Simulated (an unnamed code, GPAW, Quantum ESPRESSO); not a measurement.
# The (001) face of hcp Mg (6-atom slab): surface electronic structure, part 8 of 9

How far below the vacuum do the levels of the (001) face of hcp Mg (6-atom slab) lie, and where along the normal do they sit?

From the literature, measured:
- Work function, clean Mg(0001) work function: 3.84 eV (clean Mg surface, quoted literature value; literature value quoted for comparison; surface orientation of the measured sample not stated explicitly). Quoted in “O adsorption and incipient oxidation of the Mg(0001) surface”, 2003, arxiv:cond-mat/0307038.
- Relaxation, expansion of first interlayer distance relative to bulk spacing: 1.7 % (clean Mg(0001), quoted literature value; literature value quoted for comparison; temperature not stated). Quoted in “O adsorption and incipient oxidation of the Mg(0001) surface”, 2003, arxiv:cond-mat/0307038.

unnamed code, Quantum ESPRESSO 7.5 and GPAW 26.7.0; DFT, PBE, plane-wave PAW, default files, scalar-relativistic (the session's first sound run).

So far, work function, upper face (eV): step 3 (relaxation, PBE) 3.71; step 4 (layer-resolved bands, DOS and potential, PBE) 3.72; step 5 (with PBEsol) 3.76; step 7 (Quantum ESPRESSO: planar potential) 3.71.

## (11) GPAW with atomic orbitals

This step: DFT, PBE, PAW datasets of GPAW, numerical atomic orbitals (LCAO), scalar-relativistic (GPAW 26.7.0).

An atomic-orbital basis pays off in large cells; this run shows what it costs in accuracy.

File run.py:

```python
import json
import numpy as np
from ase import Atoms
from ase.parallel import paropen
from gpaw import GPAW, PW, FermiDirac, Mixer, MixerDif, setup_paths

atoms = Atoms(['Mg', 'Mg', 'Mg', 'Mg', 'Mg', 'Mg'],
              cell=[[3.2093, 0.0, 0.0], [-1.60465, 2.779335, 0.0], [0.0, 0.0, 26.02575]],
              scaled_positions=[[0.333333, 0.666667, 0.749548], [0.666667, 0.333333, 0.648925], [0.333333, 0.666667, 0.550049], [0.666667, 0.333333, 0.449951], [0.333333, 0.666667, 0.351075], [0.666667, 0.333333, 0.250452]],
              pbc=(True, True, True))
params = dict(mode='lcao',
              xc='PBE',
              kpts={'size': (12, 12, 1), 'gamma': True},
              occupations=FermiDirac(0.05),
              nbands=-9,
              maxiter=200,
              txt='gs.txt',
              basis='dzp',
              h=0.2,
              mixer=Mixer(0.05, 8, 80))
atoms.calc = calc = GPAW(**params)
atoms.get_potential_energy()
ef = calc.get_fermi_level()
nk, ns = len(calc.get_ibz_k_points()), calc.get_number_of_spins()
out = dict(free=atoms.get_potential_energy(force_consistent=True), ef=ef, nel=calc.get_number_of_electrons(), cell=atoms.cell[:], frac=atoms.get_scaled_positions(wrap=False),
           eig=[[calc.get_eigenvalues(k, s) for k in range(nk)] for s in range(ns)], forces=atoms.get_forces(apply_constraint=False))
out['v'] = calc.get_electrostatic_potential().mean(axis=(0, 1))
out['site_potential'] = calc.get_atomic_electrostatic_potentials()
dos = calc.dos(shift_fermi_level=False)
e = ef + np.arange(-30, 12, 0.05)
out['e'], out['dos'] = e - ef, dos.raw_dos(e, width=0.15)
kpts = [[0.333333, 0.333333, 0.0], [0.316667, 0.316667, 0.0], [0.3, 0.3, 0.0], [0.283333, 0.283333, 0.0], ..., [0.35, 0.3, 0.0]]  # list cut here
bands = calc.fixed_density(kpts=kpts, symmetry='off', txt='bands.txt')
out['band_e'] = [[bands.get_eigenvalues(k, s) for k in range(len(kpts))] for s in range(ns)]
bands.write('bands.gpw', mode='all')
with paropen('out.json', 'w') as f:
    json.dump(out, f, default=lambda a: a.tolist())
```

On the command line:

```
$ OMP_NUM_THREADS=1 mpirun -n 4 gpaw python run.py > run.log
```

Numbers of over 12 decimals in the logs are rounded to 6 here.

Output:

```text
__  _  _
 | _ |_)|_||  |
 |__||  | ||/\| - 26.7.0

units:  Angstrom and eV
cores:  4
OpenMP: True

Versions:

Paths:

Git-hashes:

OMP_NUM_THREADS: 1

Environment variables:
  GPAW_CPUPY:          False
  GPAW_DEBUG:          False
  GPAW_MPI_BACKEND:    cgpaw
  GPAW_MPI_OPTIONS:    None
  GPAW_NO_C_EXTENSION: False
  GPAW_NO_GPU_MPI:     False
  GPAW_TRACE:          False
  GPAW_USE_GPUS:       False

Input parameters:
  mode=LCAO(),
  basis={'default': 'dzp'},
  h=0.2,
  kpts=MonkhorstPack(size=(12, 12, 1), gamma=True),
  maxiter=200,
  mixer=Pulay(name='pulay', nmaxold=8, beta=0.05, weight=80, sigma=0.015, g_ss=None),
  nbands=-9,
  occupations=Occupations(name='fermi-dirac', width=0.05, fixmagmom=False),
  xc=XC(name='PBE')

        Mg

           Mg

        Mg

           Mg

        Mg

           Mg

Atoms  # Å, Bohr magnetons
|   | symbol |         x |        y |         z |    initial magnetic moments |
|---|--------|-----------|----------|-----------|-----------------------------|
| 0 |     Mg | -0.000002 | 1.852891 | 19.507549 | ( 0.0000,  0.0000,  0.0000) |
| 1 |     Mg |  1.604652 | 0.926444 | 16.888760 | ( 0.0000,  0.0000,  0.0000) |
| 2 |     Mg | -0.000002 | 1.852891 | 14.315438 | ( 0.0000,  0.0000,  0.0000) |
| 3 |     Mg |  1.604652 | 0.926444 | 11.710312 | ( 0.0000,  0.0000,  0.0000) |
| 4 |     Mg | -0.000002 | 1.852891 |  9.136990 | ( 0.0000,  0.0000,  0.0000) |
| 5 |     Mg |  1.604652 | 0.926444 |  6.518201 | ( 0.0000,  0.0000,  0.0000) |

Unit cell  # Å
| periodic |         x |        y |         z |   lengths |     angles |
|----------|-----------|----------|-----------|-----------|------------|
|      yes |  3.209300 | 0.000000 |  0.000000 |  3.209300 |  90.000000 |
|      yes | -1.604650 | 2.779335 |  0.000000 |  3.209300 |  90.000000 |
|      yes |  0.000000 | 0.000000 | 26.025750 | 26.025750 | 120.000003 |

Number of symmetries: 2
Symmetry operations  # r_c * U_cc + t_c -> r_c
|   | kind |            matrix            |
|---|------|------------------------------|
| 0 |  E   |  1, 0, 0,  0, 1, 0,  0, 0, 1 |
| 1 |  i   | -1, 0, 0,  0,-1, 0,  0, 0,-1 |

BZ-sampling:
  Number of BZ points: 144
  Number of IBZ points: 74

  Monkhorst-Pack size: [12, 12, 1]
  Monkhorst-Pack shift: [0.041667, 0.041667, 0.0]

K-points  # in reciprocal-cell coordinates
|     |                                coordinates |     weight |
|-----|--------------------------------------------|------------|
|   0 | ( -0.00000000,  -0.00000000,   0.00000000) | 0.00694444 |
|   1 | ( -0.00000000,   0.08333333,   0.00000000) | 0.01388889 |
|   2 | ( -0.00000000,   0.16666667,   0.00000000) | 0.01388889 |
|   3 | ( -0.00000000,   0.25000000,   0.00000000) | 0.01388889 |
|   4 | ( -0.00000000,   0.33333333,   0.00000000) | 0.01388889 |
|   5 | ( -0.00000000,   0.41666667,   0.00000000) | 0.01388889 |
|   6 | ( -0.00000000,   0.50000000,   0.00000000) | 0.00694444 |
|   7 | (  0.08333333,  -0.41666667,   0.00000000) | 0.01388889 |
|   8 | (  0.08333333,  -0.33333333,   0.00000000) | 0.01388889 |
|   9 | (  0.08333333,  -0.25000000,   0.00000000) | 0.01388889 |
| ... |                                            |            |
|  73 | (  0.50000000,   0.50000000,   0.00000000) | 0.00694444 |

basis functions: 114
Spin-components: 1 (collinear spins)
Bands:           39
Projectors:      30
Spin-degeneracy: 2
Datatype:        <class 'complex'>

  Storage: CPU
  Wave functions: 5_264_064 bytes (1_316_016 per core)

Parallelization:
  kpt:    4
  domain: 1
  band:   1

Density:
  Valence electrons: 60.0
  Components: 1
  Grid points: [ 12  12 132]
  Charge: 0.0  # |e|

Potential:
  Grid points: [ 12  12 132]

species:
  Mg:
    name:    Magnesium
    Z:       12.0
    valence: 10
    core:    2
    charge:  0.0  # [|e|]
    file:    Mg.PBE.gz
    compensation charges:
      type: gauss
      rc: 0.33  # [Å]
      lmax: 2
    cutoffs:
      filter: 1.86  # [Å]
      core: 0.54  # [Å]
    projectors
    | kind |    occ | energy [eV] | rcut [Å] |
    |------|--------|-------------|----------|
    |   2s |  2.000 |     -79.840 |    1.090 |
    |   3s |  2.000 |      -4.705 |    1.090 |
    |   2p |  6.000 |     -46.613 |    1.085 |
    |   3p |  0.000 |      -1.330 |    1.085 |
    |    d |        |       0.000 |    1.037 |

    LCAO basis set for Mg:
      Name: dzp
      File: Mg.dzp.basis.gz
      Number of radial functions: 9
      Number of spherical harmonics: 19
        l=0, rc=2.7969 Bohr: 2s-sz confined orbital
        l=0, rc=9.2344 Bohr: 3s-sz confined orbital
        l=1, rc=3.1406 Bohr: 2p-sz confined orbital
        l=1, rc=12.7188 Bohr: 3p-sz confined orbital
        l=0, rc=1.8125 Bohr: 2s-dz split-valence wave
        l=0, rc=5.5156 Bohr: 3s-dz split-valence wave
        l=1, rc=2.0938 Bohr: 2p-dz split-valence wave
        l=1, rc=7.7969 Bohr: 3p-dz split-valence wave
        l=1, rc=9.2344 Bohr: p-type Gaussian polarization
      Number of RI-basis functions 0

Reference energy: -32697.869332  # eV

eigensolver:
  <gpaw.new.lcao.eigensolver.LCAOEigensolver object at 0x5ed1acbcb440>
density mixing:
  Pulay-Mixer
  Linear mixing parameters: 0.05
  Old densities: 8
  Fourier metric: weight=80, sigma=0.015

occupation numbers:
  Fermi-Dirac:
    width: 0.0500  # eV

FastPoissonSolver using
    Stencil: 8*3+1=25 point O(h^6) finite-difference Laplacian
    FFT axes: [np.int64(0), np.int64(1), np.int64(2)]
    FST axes: []

xc functional:
  name: PBE with 2 nearest neighbor stencil
interpolation: tri-quintic # 5. degree polynomial

        Mg

           Mg

        Mg

           Mg

        Mg

           Mg

Atoms  # Å, Bohr magnetons
|   | symbol |         x |        y |         z |    initial magnetic moments |
|---|--------|-----------|----------|-----------|-----------------------------|
| 0 |     Mg | -0.000002 | 1.852891 | 19.507549 | ( 0.0000,  0.0000,  0.0000) |
| 1 |     Mg |  1.604652 | 0.926444 | 16.888760 | ( 0.0000,  0.0000,  0.0000) |
| 2 |     Mg | -0.000002 | 1.852891 | 14.315438 | ( 0.0000,  0.0000,  0.0000) |
| 3 |     Mg |  1.604652 | 0.926444 | 11.710312 | ( 0.0000,  0.0000,  0.0000) |
| 4 |     Mg | -0.000002 | 1.852891 |  9.136990 | ( 0.0000,  0.0000,  0.0000) |
| 5 |     Mg |  1.604652 | 0.926444 |  6.518201 | ( 0.0000,  0.0000,  0.0000) |

Unit cell  # Å
| periodic |         x |        y |         z |   lengths |     angles |
|----------|-----------|----------|-----------|-----------|------------|
|      yes |  3.209300 | 0.000000 |  0.000000 |  3.209300 |  90.000000 |
|      yes | -1.604650 | 2.779335 |  0.000000 |  3.209300 |  90.000000 |
|      yes |  0.000000 | 0.000000 | 26.025750 | 26.025750 | 120.000003 |

Number of symmetries: 2
Symmetry operations  # r_c * U_cc + t_c -> r_c
|   | kind |            matrix            |
|---|------|------------------------------|
| 0 |  E   |  1, 0, 0,  0, 1, 0,  0, 0, 1 |
| 1 |  i   | -1, 0, 0,  0,-1, 0,  0, 0,-1 |

BZ-sampling:
  Number of BZ points: 144
  Number of IBZ points: 74

  Monkhorst-Pack size: [12, 12, 1]
  Monkhorst-Pack shift: [0.041667, 0.041667, 0.0]

K-points  # in reciprocal-cell coordinates
|     |                                coordinates |     weight |
|-----|--------------------------------------------|------------|
|   0 | ( -0.00000000,  -0.00000000,   0.00000000) | 0.00694444 |
|   1 | ( -0.00000000,   0.08333333,   0.00000000) | 0.01388889 |
|   2 | ( -0.00000000,   0.16666667,   0.00000000) | 0.01388889 |
|   3 | ( -0.00000000,   0.25000000,   0.00000000) | 0.01388889 |
|   4 | ( -0.00000000,   0.33333333,   0.00000000) | 0.01388889 |
|   5 | ( -0.00000000,   0.41666667,   0.00000000) | 0.01388889 |
|   6 | ( -0.00000000,   0.50000000,   0.00000000) | 0.00694444 |
|   7 | (  0.08333333,  -0.41666667,   0.00000000) | 0.01388889 |
|   8 | (  0.08333333,  -0.33333333,   0.00000000) | 0.01388889 |
|   9 | (  0.08333333,  -0.25000000,   0.00000000) | 0.01388889 |
| ... |                                            |            |
|  73 | (  0.50000000,   0.50000000,   0.00000000) | 0.00694444 |

basis functions: 114
Spin-components: 1 (collinear spins)
Bands:           39
Projectors:      30
Spin-degeneracy: 2
Datatype:        <class 'complex'>

  Storage: CPU
  Wave functions: 5_264_064 bytes (1_316_016 per core)

Parallelization:
  kpt:    4
  domain: 1
  band:   1

Density:
  Valence electrons: 60.0
  Components: 1
  Grid points: [ 12  12 132]
  Charge: 0.0  # |e|

Potential:
  Grid points: [ 12  12 132]

species:
  Mg:
    name:    Magnesium
    Z:       12.0
    valence: 10
    core:    2
    charge:  0.0  # [|e|]
    file:    Mg.PBE.gz
    compensation charges:
      type: gauss
      rc: 0.33  # [Å]
      lmax: 2
    cutoffs:
      filter: 1.86  # [Å]
      core: 0.54  # [Å]
    projectors
    | kind |    occ | energy [eV] | rcut [Å] |
    |------|--------|-------------|----------|
    |   2s |  2.000 |     -79.840 |    1.090 |
    |   3s |  2.000 |      -4.705 |    1.090 |
    |   2p |  6.000 |     -46.613 |    1.085 |
    |   3p |  0.000 |      -1.330 |    1.085 |
    |    d |        |       0.000 |    1.037 |

    LCAO basis set for Mg:
      Name: dzp
      File: Mg.dzp.basis.gz
      Number of radial functions: 9
      Number of spherical harmonics: 19
        l=0, rc=2.7969 Bohr: 2s-sz confined orbital
        l=0, rc=9.2344 Bohr: 3s-sz confined orbital
        l=1, rc=3.1406 Bohr: 2p-sz confined orbital
        l=1, rc=12.7188 Bohr: 3p-sz confined orbital
        l=0, rc=1.8125 Bohr: 2s-dz split-valence wave
        l=0, rc=5.5156 Bohr: 3s-dz split-valence wave
        l=1, rc=2.0938 Bohr: 2p-dz split-valence wave
        l=1, rc=7.7969 Bohr: 3p-dz split-valence wave
        l=1, rc=9.2344 Bohr: p-type Gaussian polarization
      Number of RI-basis functions 0

Reference energy: -32697.869332  # eV

eigensolver:
  <gpaw.new.lcao.eigensolver.LCAOEigensolver object at 0x5ed1af285880>
density mixing:
  Pulay-Mixer
  Linear mixing parameters: 0.05
  Old densities: 8
  Fourier metric: weight=80, sigma=0.015

occupation numbers:
  Fermi-Dirac:
    width: 0.0500  # eV

FastPoissonSolver using
    Stencil: 8*3+1=25 point O(h^6) finite-difference Laplacian
    FFT axes: [np.int64(0), np.int64(1), np.int64(2)]
    FST axes: []

xc functional:
  name: PBE with 2 nearest neighbor stencil
interpolation: tri-quintic # 5. degree polynomial

convergence criteria:
- Maximum [total energy] change in last 3 cyles: 0.0005 eV / valence electron
- Maximum integral of absolute [dens]ity change: 0.0001 electrons / valence electron
- Maximum integral of absolute [eigenst]ate change: 4e-08 eV^2 / valence electron
maximum number of iterations: 200

SCF iterations
|iter     |      energy | eigst |  dens |
|---------|-------------|-------|-------|
|iter:   1|   -7.759079 |      c|       |
|iter:   2|   -7.728816 |      c| -1.53 |
|iter:   3|   -7.725190 |      c| -1.56 |
|iter:   4|   -7.729140c|      c| -1.59 |
|iter:   5|   -7.740276c|      c| -1.71 |
|iter:   6|   -7.740547c|      c| -2.47 |
|iter:   7|   -7.737952c|      c| -2.69 |
|iter:   8|   -7.738011c|      c| -3.28 |
|iter:   9|   -7.737966c|      c| -3.37 |
|iter:  10|   -7.737967c|      c| -3.97 |
|iter:  11|   -7.737942c|      c| -4.06c|

Converged in 11 steps
Energy contributions relative to reference atoms: (reference = -32697.869332)

Energy contributions:
  Kinetic:          17.980137
  Coulomb:          -8.552857
  Zero:              0.046843
  External:          0.000000
  Xc:              -17.197097
  Entropy:          -0.029937
  Spinorbit:         0.000000
  ----------------------------
  Free energy:      -7.752910
  Extrapolated:     -7.737942

dipole moment: (0.000000, 0.000000, 0.000000)  # |e|*Ang

Fermi level: 0.688
Eigenvalues  # (at kpt = [-0.000, -0.000, 0.000])
| band index |      eig [eV] | occ [0-2] |
|------------|---------------|-----------|
|          0 |       -75.504 |     2.000 |
|        ... |               |           |
|         23 |       -42.022 |     2.000 |
|         24 |        -6.123 |     2.000 |
|         25 |        -5.720 |     2.000 |
|         26 |        -5.066 |     2.000 |
|         27 |        -4.204 |     2.000 |
|         28 |        -3.069 |     2.000 |
|         29 |        -1.700 |     2.000 |
|         30 |        -0.511 |     2.000 |
|         31 |         1.242 |     0.000 |
|         32 |         2.813 |     0.000 |
|         33 |         4.228 |     0.000 |
|         34 |         5.533 |     0.000 |
|         35 |         6.957 |     0.000 |
|         36 |         8.828 |     0.000 |
|         37 |        11.502 |     0.000 |
|         38 |        12.348 |     0.000 |

No gap
No difference between direct/indirect transitions

Forces  # eV/Ang
|        x |        y |        z |
|----------|----------|----------|
| -0.00011 |  0.00006 |  0.03744 |  # Mg   0
|  0.00021 | -0.00012 | -0.02115 |  # Mg   1
| -0.00022 |  0.00013 | -0.04738 |  # Mg   2
|  0.00022 | -0.00013 |  0.04738 |  # Mg   3
| -0.00021 |  0.00012 |  0.02115 |  # Mg   4
|  0.00011 | -0.00006 | -0.03744 |  # Mg   5

```

This step gave:

```yaml
free_energy: -7.753 eV
fermi_energy: 0.6882 eV
work_function_upper_face: 3.744 eV
work_function_lower_face: 3.744 eV
dos_at_the_fermi_level: 3.572 states/eV/cell
```

A(k,E), total over k along the path and E. Zero: Fermi level.

Ten even steps from '_' (0.01 eV⁻¹) to '@' (5.83 eV⁻¹), each cell a mean:
```
--==--**++::____..::..______..::..____--::..::--======--==++
++==++%%--....______..::::::..______..::----::::......--==++
--==**==::____::__________________::....------......--++::--
--====......____....__________..::____..==--::--====--::++--
++++++::......____..::::::::::..______::..----::....--==++++
%%%%--....__....____________________::__..::==--====--..==%%
@@--....__::__....______________..::__....::::::::..::==++@@
----::....__..__..::..______..::..__....__::==----==++++##==
..--::......__::____..::::::..____....__....==++++++****--__
__::::......____::..__________..::..__....::::**####++::____
____::::::__::____..::::::::::..____......::::==--..________
____..::..::..::..______..________::......::--..____________
______::::....__::..__________..::......::::..______________
______..--::..::__..::::::::::..__....::::::________________
________::::::..::..____________::..::::--__________________
__________::::::..::::......::::..::::--..__________________
____________--::::..............::::--..____________________
____________..--::::::::::::::::::--..______________________
______________..----::::::::::----..________________________
__________________::----------::..__________________________
______________________......________________________________
____________________________________________________________
```
Columns: k along the path (Å⁻¹) from 0 to 3.09; rows upwards: E (eV) from -7.7 to 2.76.

(Part 8 of 9 ends here.)

[Logs are printed without paths, hosts, clocks, repeated set-up lines and the standing remarks that a program may print on its own settings, such as how far it seeks lower states.]

[Hosts, paths, dates, database ids (printed as entryN), source tags and the programs' standing remarks are cut or masked in the printed files.]

[Maps of the electrostatic potential energy from the unnamed code leave out the sawtooth potential of an applied field or a dipole correction, so their vacuum need not be flat; work functions include it.]
